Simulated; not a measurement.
# How the smearing shapes the phonons of ScAg (Pm-3m), part 2 of 2

Aim: see how the phonons of ScAg (Pm-3m) along the first symmetry line respond to the electronic smearing.

DFT PBEsol, scalar-relativistic, plane waves, PAW; PAW set soft_1.

So far. Step 2 (Relaxing cell and atoms): The largest force is now zero by symmetry and the largest stress component 0.0022 GPa, small enough for phonons. Step 4 (Wavevectors along a line: Fermi–Dirac smearing of 0.25 …): Against step 3 (now smearing width 0.25 eV), the free energy moves by -79.6 meV an atom. The relaxed cell has a = 3.380 Å (conventional setting).

## Step 5: Wavevectors along a line: Fermi–Dirac smearing of 0.04 eV

The smearing blurs the Fermi surface that screens the phonons; a Fermi–Dirac width is an electronic temperature.

input.yaml

```yaml
crystal:
  lattice:
    - [3.3803412408, 0.0, 0.0]
    - [0.0, 3.3803412408, 0.0]
    - [0.0, 0.0, 3.3803412408]
  atoms:
    - { symbol: Sc, position: [0.5, 0.5, 0.5] }
    - { symbol: Ag, position: [0.0, 0.0, 0.0] }
kpoints:
  mp_grid: { grid: [16, 16, 16] }
hamiltonian:
  xc: pbesol
  pseudopotentials: { kind: paw, paw: { folder: soft_1 }, xc_functional: pbe }
scf:
  occupations: { method: fermi_dirac, width: 0.04 }
output:
  eigenvalues: true
phonons:
  method: dfpt
  qpoints:
    - [0, 0, 0]
    - [0.0, 0.0625, 0.0]
    - [0.0, 0.1875, 0.0]
    - [0.0, 0.3125, 0.0]
    - [0.0, 0.4375, 0.0]
```

Narrower smearing comes nearer the zero-temperature value but asks more of the mesh.

Started as:

```console
$ dft run input.yaml --threads 4 --pin off --max-ram 12288MiB --backend cpu --events-out ev --progress --plain --runs-dir out
```

Numbers of over 12 decimals in the logs are rounded to 6 here.

Output:

```text
[...]
Crystal: 2 atoms, lattice volume = 38.626 Å³
Basis set: ecut = 420 eV, 739 PW (Γ), exchange–correlation on 48×48×48 points (8 copies of the dense FFT grid, shifted against one another)
Bands: 19, of which v1, the nominal top of the filled ones, is band 15 counted from 1 (14 counted from 0)
Symmetry: 48 space group operations
k-points: 165 of 4096
[...]
SCF iter   1: F=—  HF=-9637.428262 eV  |F-HF|=—  |Δ(HF+E_count)|=         —  Δρ=2.03e-1  dr2=2.31e1  ethr=3.10e-3  ⟨swp⟩=3.6  Hψ=12030  notcnv=0
[...]
SCF iter  11: F=-9634.293913 eV  HF=-9634.293913 eV  |F-HF|=1.82e-12  |Δ(HF+E_count)|=  9.09e-12  Δρ=3.90e-9  dr2=2.75e-15  ethr=1.00e-12  ⟨swp⟩=5.0  Hψ=11469  notcnv=0
SCF 1 converged in 11 iterations: F = -9634.293913 eV  dr2 = 2.75e-15
[...]
SCF converged after 11 iterations
Free energy (F): -9634.293913 eV
[...]
Internal energy: -9634.286210 eV  (E = F + TS)
E sigma→0 (E₀):  -9634.290061 eV
Entropy (-TS):   -0.007703 eV (-3.851 meV/atom)
Fermi energy:    13.892005 eV
[...]
--- Band table (eV; the first three rows and the last of 165) ---
  k-point 0: bands = [... 11 lower, 9.1348, 9.1348, 9.1348, 14.4381, 14.4381, 16.6585, 16.6585, 16.6585]
  k-point 1: bands = [... 11 lower, 9.1259, 9.1259, 9.1396, 14.4199, 14.4378, 16.5542, 16.5542, 16.6488]
  k-point 2: bands = [... 11 lower, 9.1005, 9.1005, 9.1531, 14.3675, 14.4187, 16.2940, 16.2940, 16.6211]
  k-point 164: bands = [... 11 lower, 9.7183, 9.7183, 12.5758, 12.5758, 12.5758, 17.1972, 17.1972, 17.6552]
[...]
ASR residual: 3.792e-4 → 0.000e0 eV/Å²; symmetrization residual: 6.496e-7 eV/Å²
  ASR residual per site (eV/Å²): 3.79e-4 5.71e-5
  Γ frequencies (cm⁻¹): 0.00 0.00 0.00 168.07 168.07 168.07
[...]
--- Phonons (arbitrary-q DFPT): 5 explicit q-points ---
[...]
```

Wall time 3.7 min (4 threads of Arm Neoverse V2, shared host); peak memory 2.4 GiB.

Each wavevector solved by linear response. The frequency by |q| along the line:

| \|q\| along the line (Å⁻¹) | mode 1 (cm⁻¹) | mode 2 (cm⁻¹) | mode 3 (cm⁻¹) | mode 4 = mode 5 (cm⁻¹) | mode 6 (cm⁻¹) |
| --- | --- | --- | --- | --- | --- |
| 0.000 | 0 | 0 | 0 | 168 | 168 |
| 0.116 | 16.8 | 16.8 | 25.9 | 168 | 170 |
| 0.348 | 49.4 | 49.4 | 67.9 | 164 | 183 |
| 0.581 | 75.0 | 75.0 | 86.5 | 158 | 204 |
| 0.813 | 87.4 | 90.0 | 90.0 | 150 | 219 |

Against step 3 (now smearing width 0.04 eV), the free energy moves by +11.3 meV an atom.

## Step 6: Wavevectors along a line: Methfessel–Paxton smearing of 0.2 eV

The smearing blurs the Fermi surface that screens the phonons; a Methfessel–Paxton width blurs it less than a thermal one.

Changes to input.yaml since step 5:

```diff
@@ -14,3 +14,3 @@
 scf:
-  occupations: { method: fermi_dirac, width: 0.04 }
+  occupations: { method: methfessel_paxton, width: 0.2 }
 output:
```

Output:

```text
[...]
Crystal: 2 atoms, lattice volume = 38.626 Å³
Basis set: ecut = 420 eV, 739 PW (Γ), exchange–correlation on 48×48×48 points (8 copies of the dense FFT grid, shifted against one another)
Bands: 19, of which v1, the nominal top of the filled ones, is band 15 counted from 1 (14 counted from 0)
Symmetry: 48 space group operations
k-points: 165 of 4096
[...]
SCF iter   1: F=—  HF=-9637.419152 eV  |F-HF|=—  |Δ(HF+E_count)|=         —  Δρ=2.03e-1  dr2=2.31e1  ethr=3.10e-3  ⟨swp⟩=3.6  Hψ=11298  notcnv=0
[...]
SCF iter  11: F=-9634.288851 eV  HF=-9634.288851 eV  |F-HF|=1.82e-12  |Δ(HF+E_count)|=  9.09e-12  S|Δr|=    0.00e0  Δρ=3.38e-9  dr2=4.54e-15  ethr=1.00e-12  ⟨swp⟩=5.0  Hψ=11713  notcnv=0
SCF 1 converged in 11 iterations: F = -9634.288851 eV  dr2 = 4.54e-15
[...]
SCF converged after 11 iterations
Stability not checked: this state was not tested for a lower state beside it, because cold or Methfessel-Paxton smearing, or corrected tetrahedra, fill the levels in a way that the test cannot read (fill_not_monotonic; see scf.lower_state_search)
Free energy (F): -9634.288851 eV
[...]
Internal energy: -9634.293572 eV  (E = F + TS)
E sigma→0 (E₀):  -9634.290031 eV
Entropy (-TS):   0.004721 eV (2.360 meV/atom)
Fermi energy:    13.895725 eV
[...]
--- Band table (eV; the first three rows and the last of 165) ---
  k-point 0: bands = [... 11 lower, 9.1361, 9.1361, 9.1361, 14.4341, 14.4341, 16.6521, 16.6521, 16.6521]
  k-point 1: bands = [... 11 lower, 9.1272, 9.1272, 9.1409, 14.4159, 14.4339, 16.5480, 16.5480, 16.6424]
  k-point 2: bands = [... 11 lower, 9.1018, 9.1018, 9.1545, 14.3635, 14.4150, 16.2882, 16.2882, 16.6147]
  k-point 164: bands = [... 11 lower, 9.7199, 9.7199, 12.5735, 12.5735, 12.5735, 17.1904, 17.1904, 17.6567]
[...]
ASR residual: 1.294e-5 → 0.000e0 eV/Å²; symmetrization residual: 7.604e-7 eV/Å²
  ASR residual per site (eV/Å²): 3.42e-7 1.29e-5
  Γ frequencies (cm⁻¹): 0.00 0.00 0.00 168.08 168.08 168.08
[...]
--- Phonons (arbitrary-q DFPT): 5 explicit q-points ---
[...]
```

Run time: 3.9 min. Hardware: 4 threads; peak memory 2.4 GiB; 15 min of CPU time.

Each wavevector solved by linear response. Table of frequency by |q| along the line:

| \|q\| along the line (Å⁻¹) | mode 1 (cm⁻¹) | mode 2 (cm⁻¹) | mode 3 (cm⁻¹) | mode 4 = mode 5 (cm⁻¹) | mode 6 (cm⁻¹) |
| --- | --- | --- | --- | --- | --- |
| 0.000 | 0 | 0 | 0 | 168 | 168 |
| 0.116 | 16.9 | 16.9 | 26.0 | 168 | 170 |
| 0.348 | 49.6 | 49.6 | 68.2 | 164 | 183 |
| 0.581 | 74.9 | 74.9 | 87.1 | 158 | 206 |
| 0.813 | 88.1 | 90.0 | 90.0 | 150 | 220 |

Against step 3 (now occupations Methfessel-Paxton and smearing width 0.2 eV), the free energy moves by +13.8 meV an atom.

## Step 7: The lowest branch at each setting

The lowest frequency by |q| along the line:

| \|q\| along the line (Å⁻¹) | fermi dirac 0.1 eV, k 16x16x16 (cm⁻¹) | fermi dirac 0.25 eV, k 16x16x16 (cm⁻¹) | fermi dirac 0.04 eV, k 16x16x16 (cm⁻¹) | methfessel paxton 0.2 eV, k 16x16x16 (cm⁻¹) |
| --- | --- | --- | --- | --- |
| 0.000 | 0 | 0 | 0 | 0 |
| 0.116 | 16.8 | 16.8 | 16.8 | 16.9 |
| 0.348 | 49.0 | 49.0 | 49.4 | 49.6 |
| 0.581 | 74.8 | 75.5 | 75.0 | 74.9 |
| 0.813 | 86.9 | 86.7 | 87.4 | 88.1 |

## Step 8: Results

```json
{
  "phonon run of the rows without a label of their own": "PBEsol, k 16×16×16",
  "lowest branch at the last solved point, Fermi–Dirac 0.1 eV": "86.9 cm⁻¹ at |q| = 0.813 Å⁻¹",
  "lowest branch at the last solved point, Fermi–Dirac 0.25 eV": "86.7 cm⁻¹ at |q| = 0.813 Å⁻¹",
  "lowest branch at the last solved point, Fermi–Dirac 0.04 eV": "87.4 cm⁻¹ at |q| = 0.813 Å⁻¹",
  "lowest branch at the last solved point, Methfessel–Paxton 0.2 eV": "88.1 cm⁻¹ at |q| = 0.813 Å⁻¹"
}
```

No branch softens by more than 4 % of the top frequency as the smearing narrows, so no anomaly that hangs on the smearing shows at these points. The line holds 5 wavevectors, so a narrow dip between them would be missed. Between Fermi–Dirac 0.25 eV and Fermi–Dirac 0.04 eV the largest change, with modes counted by rank of frequency, is in mode 4 at |q| = 0.813 Å⁻¹, from 154 to 150 cm⁻¹. Where branches cross, a count by rank can hide a softening. At the narrowest width the k mesh may not resolve the Fermi surface, so part of the change can be mesh noise. The PAW files were made for PBE; under other functionals the run regenerates their frozen core.

[Logs are printed without paths, hosts, clocks, repeated set-up lines and the standing remarks that a program may print on its own settings, such as how far it seeks lower states.]

[Hosts, paths, dates, database ids (printed as entryN), source tags and the programs' standing remarks are cut or masked in the printed files.]
